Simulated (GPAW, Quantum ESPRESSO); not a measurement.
**Ag L₃-edge XANES of LiAg (Pm-3m)**

What does one-electron theory with a core hole give for the Ag L₃ edge of LiAg (Pm-3m)?

Program: GPAW 26.7.0. Level of theory: X-ray absorption from dipole matrix elements to empty bands, plane-wave PAW LDA. Results are calculated unless marked as measured.

## Step 1: The structure

Symmetry: Pm-3m, No. 221, cubic system. The conventional cell has a = 3.168 Å, b = 3.168 Å, c = 3.168 Å, α = 90.00°, β = 90.00°, γ = 90.00°. Nearest to Ag lie 8 Li at 2.74 Å. Nearest to Li lie 8 Ag at 2.74 Å. Farther neighbours are not listed.

Structure file:

```cif
data_structure
_symmetry_space_group_name_H-M 'Pm-3m'
_symmetry_Int_Tables_number 221
_cell_length_a 3.1680
_cell_length_b 3.1680
_cell_length_c 3.1680
_cell_angle_alpha 90.000
_cell_angle_beta 90.000
_cell_angle_gamma 90.000
_cell_volume 31.79
loop_
_atom_site_label
_atom_site_type_symbol
_atom_site_symmetry_multiplicity
_atom_site_Wyckoff_symbol
_atom_site_fract_x
_atom_site_fract_y
_atom_site_fract_z
_atom_site_occupancy
Ag1 Ag 1 b 0.50000 0.50000 0.50000 1
Li1 Li 1 a 0.00000 0.00000 0.00000 1
```

## Step 2: The field without a hole

A plain self-consistent run shows whether there is a gap, which decides the set-up of the core-hole run.

scf.py

```python
import numpy as np
from ase import Atoms
from ase.parallel import parprint, paropen
from gpaw import GPAW, PW, FermiDirac, Mixer, MixerDif, setup_paths
from gpaw.test import gen
setup_paths.insert(0, '.')
gen('Ag', name='nch2p', xcname='LDA', corehole=(2, 1, 0), write_xml=True)
from gpaw.mpi import world
world.barrier()

atoms = Atoms('AgLi',
    cell=[[3.168, 0, 0],
     [0, 3.168, 0],
     [0, 0, 3.168]],
    scaled_positions=[[0.5, 0.5, 0.5],
     [0, 0, 0]],
    pbc=True)
atoms.calc = calc = GPAW(legacy_gpaw=True, mode=PW(500, force_complex_dtype=True), xc='LDA', setups={0: 'nch2p'},
    kpts={'size': (8, 8, 8), 'gamma': True}, occupations=FermiDirac(0.05),
    charge=0, mixer=Mixer(0.1, 5, 50), maxiter=150,
    convergence={'density': 0.0001, 'eigenstates': 1e-6}, txt='scf.txt')
energy = atoms.get_potential_energy() + calc.get_reference_energy()
ef = calc.get_fermi_level()
out = dict(energy=energy, fermi=ef, forces=atoms.get_forces().tolist())
parprint(f'all-electron energy {energy:.4f} eV, Fermi level {ef:.4f} eV')
ev = np.array([[calc.get_eigenvalues(k, s) for k in range(len(calc.get_ibz_k_points()))] for s in range(calc.get_number_of_spins())])
out['homo'], out['lumo'], out['counts'] = ev[ev < ef].max(), ev[ev > ef].min(), sorted(set((ev < ef).sum((0, 2)).tolist()))
out['filled'] = (ev[:, 0] < ef).sum(1).tolist()
import json
with paropen('out.json', 'w') as f:
    json.dump(out, f)
```

On the command line:

```console
> OMP_NUM_THREADS=1 mpirun -n 4 gpaw python scf.py
```

Numbers of over 12 decimals in the logs are rounded to 6 here.

The program printed:

```text
Input parameters:
  convergence: {density: 0.0001,
                eigenstates: 1e-06}
  kpts: {gamma: True,
         size: (8, 8, 8)}
  maxiter: 150
  mixer: {backend: pulay,
          beta: 0.1,
          method: separate,
          nmaxold: 5,
          weight: 50}
  mode: {ecut: 500.0,
         force_complex_dtype: True,
         name: pw}
  occupations: {fixmagmom: False,
                name: fermi-dirac,
                width: 0.05}
  setups: {0: nch2p}

Initialize ...

[... PAW data sets ...]

Reference energy: -144664.141049  # eV

Spin-paired calculation

[... convergence settings ...]
Symmetries present (total): 48
  [... symmetry matrices ...]

512 k-points: 8 x 8 x 8 Monkhorst-Pack grid + [1/16,1/16,1/16]
35 k-points in the irreducible part of the Brillouin zone
       k-points in crystal coordinates                weights
   0:     0.00000000    0.00000000    0.00000000          1/512
   1:     0.12500000    0.00000000    0.00000000          6/512
   2:     0.12500000    0.12500000    0.00000000         12/512
   3:     0.12500000    0.12500000    0.12500000          8/512
   4:     0.25000000    0.00000000    0.00000000          6/512
   5:     0.25000000    0.12500000    0.00000000         24/512
   6:     0.25000000    0.12500000    0.12500000         24/512
   7:     0.25000000    0.25000000    0.00000000         12/512
   8:     0.25000000    0.25000000    0.12500000         24/512
   9:     0.25000000    0.25000000    0.25000000          8/512
          ...
  34:     0.50000000    0.50000000    0.50000000          1/512

Wave functions: Plane wave expansion
  Cutoff energy: 500.000 eV
  Number of coefficients (min, max): 784, 840
  Pulay-stress correction: 0.000000 eV/Ang^3 (de/decut=0.000000)
  Using FFTW library
  Wavefunction extrapolation:
    Improved wavefunction reuse through dual PAW basis

Occupation numbers: Fermi-Dirac:
  width: 0.0500  # eV

Eigensolver
   Davidson(niter=2)

Densities:
  Coarse grid: 18*18*18 grid
  Fine grid: 36*36*36 grid
  Total Charge: 0.000000

Density mixing:
  Method: separate
  Backend: pulay
  Linear mixing parameter: 0.1
  old densities: 5
  Width of damping distribution: 1.1
  Damping of long wavelength oscillations: 50

[... Hamiltonian set-up ...]
Number of atoms: 2
Number of atomic orbitals: 16
Number of bands in calculation: 15
Number of valence electrons: 18
Bands to converge: occupied

... initialized

Initializing position-dependent things.

Density initialized from atomic densities
Creating initial wave functions:
  15 bands from LCAO basis set

Positions:
   0 Ag     1.584000    1.584000    1.584000    ( 0.0000,  0.0000,  0.0000)
   1 Li     0.000000    0.000000    0.000000    ( 0.0000,  0.0000,  0.0000)

Unit cell:
           periodic     x           y           z      points  spacing
  1. axis:    yes    3.168000    0.000000    0.000000    18     0.1760
  2. axis:    yes    0.000000    3.168000    0.000000    18     0.1760
  3. axis:    yes    0.000000    0.000000    3.168000    18     0.1760

  Lengths:   3.168000   3.168000   3.168000
  Angles:   90.000000  90.000000  90.000000

Effective grid spacing dv^(1/3) = 0.1760

iter:   1    -7.254775
iter:   2    -6.732670   -2.02  -1.27
iter:   3    -6.379136   -2.08  -1.43
iter:   4    -6.365891   -3.48  -1.86
iter:   5    -6.352050   -3.23  -2.01
iter:   6    -6.351705   -4.56  -2.86
iter:   7    -6.351753c  -5.32  -3.04
iter:   8    -6.351608c  -5.40  -3.11
iter:   9    -6.351607c  -6.63c -4.00
iter:  10    -6.351607c  -7.21c -4.33c

Converged after 10 iterations.

Dipole moment: (0.000000, 0.000000, 0.000000) |e|*Ang

Energy contributions relative to reference atoms: (reference = -144664.141049)

Kinetic:         -3.607229
Potential:       +2.261509
External:        +0.000000
XC:              -5.163352
Entropy (-ST):   -0.003162
Local:           +0.159045
SIC:             +0.000000
--------------------------
Free energy:     -6.353188
Extrapolated:    -6.351607

Showing only first 2 kpts
 Kpt  Band  Eigenvalues  Occupancy
  0     7      0.73800    2.00000
  0     8      0.73800    2.00000
  0     9     11.35353    0.00000
  0    10     11.35353    0.00000

  1     7      0.65299    2.00000
  1     8      0.74507    2.00000
  1     9      9.97513    0.00000
  1    10     11.70832    0.00000

Fermi level: 4.49206

No gap
No difference between direct/indirect transitions

Forces in eV/Ang:
  0 Ag    0.00000    0.00000    0.00000
  1 Li    0.00000    0.00000    0.00000
Scalar-relativistic atomic LDA calculation for Ag (Silver, Z=47)
Core hole in 2p state (2p occupation: 6.0)
750 radial gridpoints.
|------------------------------------------------|
|------------------------------------------------|
[... the atom generator's iteration count ...]

Energy contributions:
-------------------------
Kinetic:    +5510.000836
XC:          -144.101411
Potential: -10674.873107
-------------------------
Total:      -5308.973682

state      eigenvalue         ekin         rmax
-----------------------------------------------
1s^2.0 :  -928.776947  1179.357643        0.020
2s^2.0 :  -136.824728   242.894140        0.114
2p^6.0 :  -122.903624   232.029195        0.091
3s^2.0 :   -25.066491    67.390895        0.333
3p^6.0 :   -20.478896    62.614659        0.326
3d^10.0:   -13.189680    56.492786        0.273
4s^2.0 :    -3.490816    17.123243        0.822
4p^6.0 :    -2.156374    14.169811        0.875
4d^10.0:    -0.281652     7.720670        1.037
5s^1.0 :    -0.173029     1.452445        2.486
5p^0.0 :    -0.031010     0.511555        3.670
-----------------------------------------------
(units: Bohr and Hartree)

Generating PAW setup
Kinetic energy of the core from tauc = 5480.834994470543
Cutoffs:
rc(s)=2.430
rc(p)=2.510
rc(d)=2.230
rc(vbar)=2.460
rc(comp)=2.370
rc(nct)=2.510

Kinetic energy of the core states: 5346.322821
Charge: 0.0
Core electrons: 30.0
Valence electrons: 17.0
Pseudo-core charge: 0.069447
Shape function alpha=1.780
Pseudo-electron charge 6.189384
state    eigenvalue         norm
--------------------------------
5s(1) :    -0.173029     1.052842
*s    :     0.826971
4p(6) :    -2.156374     0.098157
5p(0) :    -0.031010     1.000632
4d(10):    -0.281652     0.447815
*d    :     0.718348
--------------------------------

Diagonalizing with gridspacing h=0.050

state   all-electron     PAW
-------------------------------
5s:      -0.173029    -0.173164
4p:      -2.156374    -2.156890
4d:      -0.281652    -0.282465
*f:                    0.070818
-------------------------------
all-electron energy -144670.4927 eV, Fermi level 4.4921 eV
```

Wall time 5 s (4 MPI ranks of Arm Neoverse V2, shared host); peak memory 0.16 GiB; 20 s of CPU time.

The mesh shows no gap, so the system is treated as a metal and the core electron is put at the Fermi level (neutral cell).

## Step 3: Spectrum without a core hole, Ag atom 1

Without a hole the spectrum is the empty density of states of the right symmetry on the absorber, weighted by matrix elements. It needs only the small cell and serves as the baseline. The data set with a hole of occupation 0 only carries the core orbital.

The absorber has 8 Li at 2.74 Å and 6 Ag at 3.17 Å (cube and octahedron, as in bcc, site symmetry m-3m).

xas.py

```python
import numpy as np
from ase import Atoms
from ase.parallel import parprint, paropen
from gpaw import GPAW, PW, FermiDirac, Mixer, MixerDif, setup_paths
from gpaw.test import gen
setup_paths.insert(0, '.')
gen('Ag', name='nch2p', xcname='LDA', corehole=(2, 1, 0), write_xml=True)
from gpaw.mpi import world
world.barrier()

atoms = Atoms('AgLi',
    cell=[[3.168, 0, 0],
     [0, 3.168, 0],
     [0, 0, 3.168]],
    scaled_positions=[[0.5, 0.5, 0.5],
     [0, 0, 0]],
    pbc=True)
atoms.calc = calc = GPAW(legacy_gpaw=True, mode=PW(500, force_complex_dtype=True), xc='LDA', setups={0: 'nch2p'},
    kpts={'size': (11, 11, 11), 'gamma': True}, occupations=FermiDirac(0.1),
    charge=0, mixer=Mixer(0.1, 5, 50), maxiter=150,
    convergence={'density': 0.0001, 'eigenstates': 1e-6}, txt='scf.txt')
energy = atoms.get_potential_energy() + calc.get_reference_energy()
ef = calc.get_fermi_level()
out = dict(energy=energy, fermi=ef, forces=atoms.get_forces().tolist())
parprint(f'all-electron energy {energy:.4f} eV, Fermi level {ef:.4f} eV')
ev = np.array([[calc.get_eigenvalues(k, s) for k in range(len(calc.get_ibz_k_points()))] for s in range(calc.get_number_of_spins())])
out['homo'], out['lumo'], out['counts'] = ev[ev < ef].max(), ev[ev > ef].min(), sorted(set((ev < ef).sum((0, 2)).tolist()))
out['filled'] = (ev[:, 0] < ef).sum(1).tolist()

from ase.units import Ha
from gpaw.xas import dipole_matrix_elements
nb = int(calc.get_number_of_electrons() / 2) + 22
top = nb
nscf = calc.fixed_density(kpts={'size': (10, 10, 10), 'gamma': True},
    convergence={'eigenstates': 1.0}, txt='nscf.txt')
nscf.diagonalize_full_hamiltonian(nbands=nb)
cell = atoms.cell.array
ops = [cell.T @ U.T @ np.linalg.inv(cell.T) for U in nscf.wfs.kd.symmetry.op_scc]
E = np.arange(-25, 34, 0.1)
fwhm = np.interp(E, [4, 25], [2.4, 3.5])
Y, X, zero, highest = 0, 0, 1e9, 1e9
for spin in range(nscf.get_number_of_spins()):
    wfs = nscf.wfs
    mine = wfs.bd.get_slice()  # this rank's bands
    A = dipole_matrix_elements(wfs.setups[0])
    eps = np.zeros((wfs.kd.nibzkpts, nb))
    d = np.zeros((3, A.shape[1], wfs.kd.nibzkpts, nb), complex)
    for kpt in wfs.kpt_u:
        if kpt.s == spin and 0 in kpt.P_ani:
            eps[kpt.k, mine] = kpt.eps_n * Ha
            d[:, :, kpt.k, mine] = (kpt.weight * wfs.nspins / 2) ** 0.5 * np.inner(A, kpt.P_ani[0])
    world.sum(eps)
    world.sum(d)
    T = np.einsum('amkn,bmkn->abkn', d, d.conj()).real
    T = sum(np.einsum('ai,ijkn,bj->abkn', R, T, R) for R in ops) / len(ops)
    empty = eps > ef
    zero, highest = min(zero, eps[empty].min()), min(highest, eps[:, top - 1].min())
    lines = [(eps, T, empty)] if spin == 0 else lines + [(eps, T, empty)]
for eps, T, empty in lines:
    f = np.einsum('aakn->akn', T).reshape(3, -1)
    x = eps.ravel() - zero
    w = np.interp(x, E, fwhm) / 2.35482
    g = np.exp(-0.5 * ((E[:, None] - x) / w) ** 2) / (w * (2 * np.pi) ** 0.5)
    Y = Y + (f * empty.ravel()) @ g.T
    X = X + (f * ~empty.ravel()) @ g.T
out.update(E=E.round(2).tolist(), xas=Y.tolist(), xes=X.tolist(), zero=zero, valid=highest - zero, nk=len(eps), nb=nb)
for i in range(0, len(E), 10):
    parprint(f'{E[i]:7.2f}', *(f'{v:10.3e}' for v in Y[:, i]))
import json
with paropen('out.json', 'w') as f:
    json.dump(out, f)
```

On the command line:

```console
> OMP_NUM_THREADS=1 mpirun -n 4 gpaw python xas.py
```

The program printed:

```text
Input parameters:
  convergence: {density: 0.0001,
                eigenstates: 1e-06}
  kpts: {gamma: True,
         size: (11, 11, 11)}
  maxiter: 150
  mixer: {backend: pulay,
          beta: 0.1,
          method: separate,
          nmaxold: 5,
          weight: 50}
  mode: {ecut: 500.0,
         force_complex_dtype: True,
         name: pw}
  occupations: {fixmagmom: False,
                name: fermi-dirac,
[...]
*d    :     0.718348
--------------------------------

Diagonalizing with gridspacing h=0.050

state   all-electron     PAW
-------------------------------
5s:      -0.173029    -0.173164
4p:      -2.156374    -2.156890
4d:      -0.281652    -0.282465
*f:                    0.070818
-------------------------------
all-electron energy -144670.4673 eV, Fermi level 4.5913 eV
[...]
32.00  4.679e-06  4.679e-06  4.679e-06
  33.00  4.431e-06  4.431e-06  4.431e-06
[key lines of the parts left out:]
Converged after 10 iterations.
Dipole moment: (0.000000, 0.000000, 0.000000) |e|*Ang
Free energy:     -6.336259
Fermi level: 4.59129
```

Elapsed: 22 s, on 4 MPI ranks; peak memory 0.25 GiB; 89 s of CPU time.

The Ag L₃ spectrum, Ag atom 1, no core hole (energy from the lowest empty level; intensity scaled to a mean of 1 over the first 20 eV):

| E (eV) | intensity |
| --- | --- |
| -2.0 | 0.03 |
| -1.5 | 0.07 |
| -1.0 | 0.16 |
| -0.5 | 0.30 |
| 0.0 | 0.47 |
| 0.5 | 0.61 |
| 1.0 | 0.71 |
| 1.5 | 0.75 |
| 2.0 | 0.75 |
| 2.5 | 0.73 |
| 3.0 | 0.72 |
| 3.5 | 0.73 |
| 4.0 | 0.78 |
| 4.5 | 0.87 |
| 5.0 | 0.99 |
| 5.5 | 1.15 |
| 6.0 | 1.35 |
| 6.5 | 1.53 |
| 7.0 | 1.64 |
| 7.5 | 1.64 |
| 8.0 | 1.55 |
| 8.5 | 1.40 |
| 9.0 | 1.27 |
| 9.5 | 1.17 |
| 10.0 | 1.11 |
| 10.5 | 1.07 |
| 11.0 | 1.03 |
| 11.5 | 0.99 |
| 12.0 | 0.96 |
| 12.5 | 0.95 |
| 13.0 | 0.95 |
| 13.5 | 0.97 |
| 14.0 | 0.98 |
| 14.5 | 0.98 |
| 15.0 | 0.95 |
| 15.5 | 0.89 |
| 16.0 | 0.83 |
| 16.5 | 0.77 |
| 17.0 | 0.75 |
| 17.5 | 0.76 |
| 18.0 | 0.81 |
| 18.5 | 0.89 |
| 19.0 | 1.00 |
| 19.5 | 1.10 |
| 20.0 | 1.19 |
| 20.5 | 1.26 |
| 21.0 | 1.29 |
| 21.5 | 1.30 |
| 22.0 | 1.30 |
| 22.5 | 1.28 |
| 23.0 | 1.27 |
| 23.5 | 1.25 |
| 24.0 | 1.25 |
| 24.5 | 1.25 |
| 25.0 | 1.24 |
| 25.5 | 1.24 |
| 26.0 | 1.23 |
| 26.5 | 1.20 |
| 27.0 | 1.18 |
| 27.5 | 1.16 |
| 28.0 | 1.15 |
| 28.5 | 1.15 |
| 29.0 | 1.17 |
| 29.5 | 1.19 |
| 30.0 | 1.22 |
| 30.5 | 1.26 |
| 31.0 | 1.28 |
| 31.5 | 1.29 |
| 32.0 | 1.29 |

Main maxima below 30 eV (height): 7.2 eV (1.66), 14.2 eV (0.99) and 21.6 eV (1.30). At an L edge the dipole rule selects empty d and s states; the absorber's d shell is nominally full, so the onset shows only d character mixed into the empty bands.

The same matrix elements for filled bands give the Ag L₃ emission of Ag atom 1 (ground-state approximation; energy from the lowest empty level, largest value 1):

| E (eV) | emission |
| --- | --- |
| -24.00 | 0.00 |
| -23.25 | 0.00 |
| -22.50 | 0.00 |
| -21.75 | 0.00 |
| -21.00 | 0.00 |
| -20.25 | 0.00 |
| -19.50 | 0.00 |
| -18.75 | 0.00 |
| -18.00 | 0.00 |
| -17.25 | 0.00 |
| -16.50 | 0.00 |
| -15.75 | 0.00 |
| -15.00 | 0.00 |
| -14.25 | 0.00 |
| -13.50 | 0.00 |
| -12.75 | 0.00 |
| -12.00 | 0.00 |
| -11.25 | 0.00 |
| -10.50 | 0.00 |
| -9.75 | 0.00 |
| -9.00 | 0.00 |
| -8.25 | 0.00 |
| -7.50 | 0.03 |
| -6.75 | 0.15 |
| -6.00 | 0.45 |
| -5.25 | 0.83 |
| -4.50 | 1.00 |
| -3.75 | 0.78 |
| -3.00 | 0.40 |
| -2.25 | 0.15 |
| -1.50 | 0.05 |
| -0.75 | 0.02 |
| 0.00 | 0.01 |
| 0.75 | 0.00 |
| 1.50 | 0.00 |
| 2.25 | 0.00 |
| 3.00 | 0.00 |

Emission maxima: -4.6 eV (1.00).

## Step 4: Reference energy of the supercell

The photon energy needs a difference of total energies, so the cell and mesh of the coming hole run are first run without a hole.

Changes to scf.py since step 2:

```diff
@@ -10,11 +10,17 @@
 
-atoms = Atoms('AgLi',
-    cell=[[3.168, 0, 0],
-     [0, 3.168, 0],
-     [0, 0, 3.168]],
-    scaled_positions=[[0.5, 0.5, 0.5],
-     [0, 0, 0]],
+atoms = Atoms('Ag4Li4',
+    cell=[[3.168, 3.168, 3.168],
+     [-3.168, 3.168, -3.168],
+     [-3.168, -3.168, 3.168]],
+    scaled_positions=[[0.5, 0, 0],
+     [0.5, 0.5, 0.5],
+     [0, 0, 0.5],
+     [0, 0.5, 0],
+     [0, 0, 0],
+     [0, 0.5, 0.5],
+     [0.5, 0, 0.5],
+     [0.5, 0.5, 0]],
     pbc=True)
 atoms.calc = calc = GPAW(legacy_gpaw=True, mode=PW(500, force_complex_dtype=True), xc='LDA', setups={0: 'nch2p'},
-    kpts={'size': (8, 8, 8), 'gamma': True}, occupations=FermiDirac(0.05),
+    kpts={'size': (6, 6, 6), 'gamma': True}, occupations=FermiDirac(0.1),
     charge=0, mixer=Mixer(0.1, 5, 50), maxiter=150,
```

On the command line:

```console
> OMP_NUM_THREADS=1 mpirun -n 4 gpaw python scf.py
```

The program printed:

```text
Input parameters:
  convergence: {density: 0.0001,
                eigenstates: 1e-06}
  kpts: {gamma: True,
         size: (6, 6, 6)}
  maxiter: 150
  mixer: {backend: pulay,
          beta: 0.1,
          method: separate,
          nmaxold: 5,
          weight: 50}
  mode: {ecut: 500.0,
         force_complex_dtype: True,
         name: pw}
  occupations: {fixmagmom: False,
                name: fermi-dirac,
[...]
*s    :     0.826971
4p(6) :    -2.156374     0.098157
5p(0) :    -0.031010     1.000632
4d(10):    -0.281652     0.447815
*d    :     0.718348
--------------------------------

Diagonalizing with gridspacing h=0.050

state   all-electron     PAW
-------------------------------
5s:      -0.173029    -0.173164
4p:      -2.156374    -2.156890
4d:      -0.281652    -0.282465
*f:                    0.070818
-------------------------------
all-electron energy -578681.9271 eV, Fermi level 4.5899 eV
[key lines of the parts left out:]
Converged after 11 iterations.
Dipole moment: (-0.000000, -0.000000, -0.000000) |e|*Ang
Free energy:    -25.390482
Fermi level: 4.58988
```

The job ended after 23 s (4 MPI ranks; peak memory 0.26 GiB).

Reference energy: -578681.927 eV with the cores included.

(Part 1 of 2 ends here.)

[Banner, clock and machine lines of the logs are left out without a mark of their own.]

[Logs are printed without paths, hosts, clocks, repeated set-up lines and the standing remarks that a program may print on its own settings, such as how far it seeks lower states.]

[Hosts, paths, dates, database ids (printed as entryN), source tags and the programs' standing remarks are cut or masked in the printed files.]

[Lists of maxima count a maximum above −3 eV only where it reaches 4 % of the highest in the window and stands out from its surroundings by 2 % of it (1.5 % where it reaches 55 %); shoulders and weaker maxima are passed over, and of the rest the first, up to two pre-edge ones and the few strongest are named.]

[This study's Quantum ESPRESSO runs used version 7.5.]
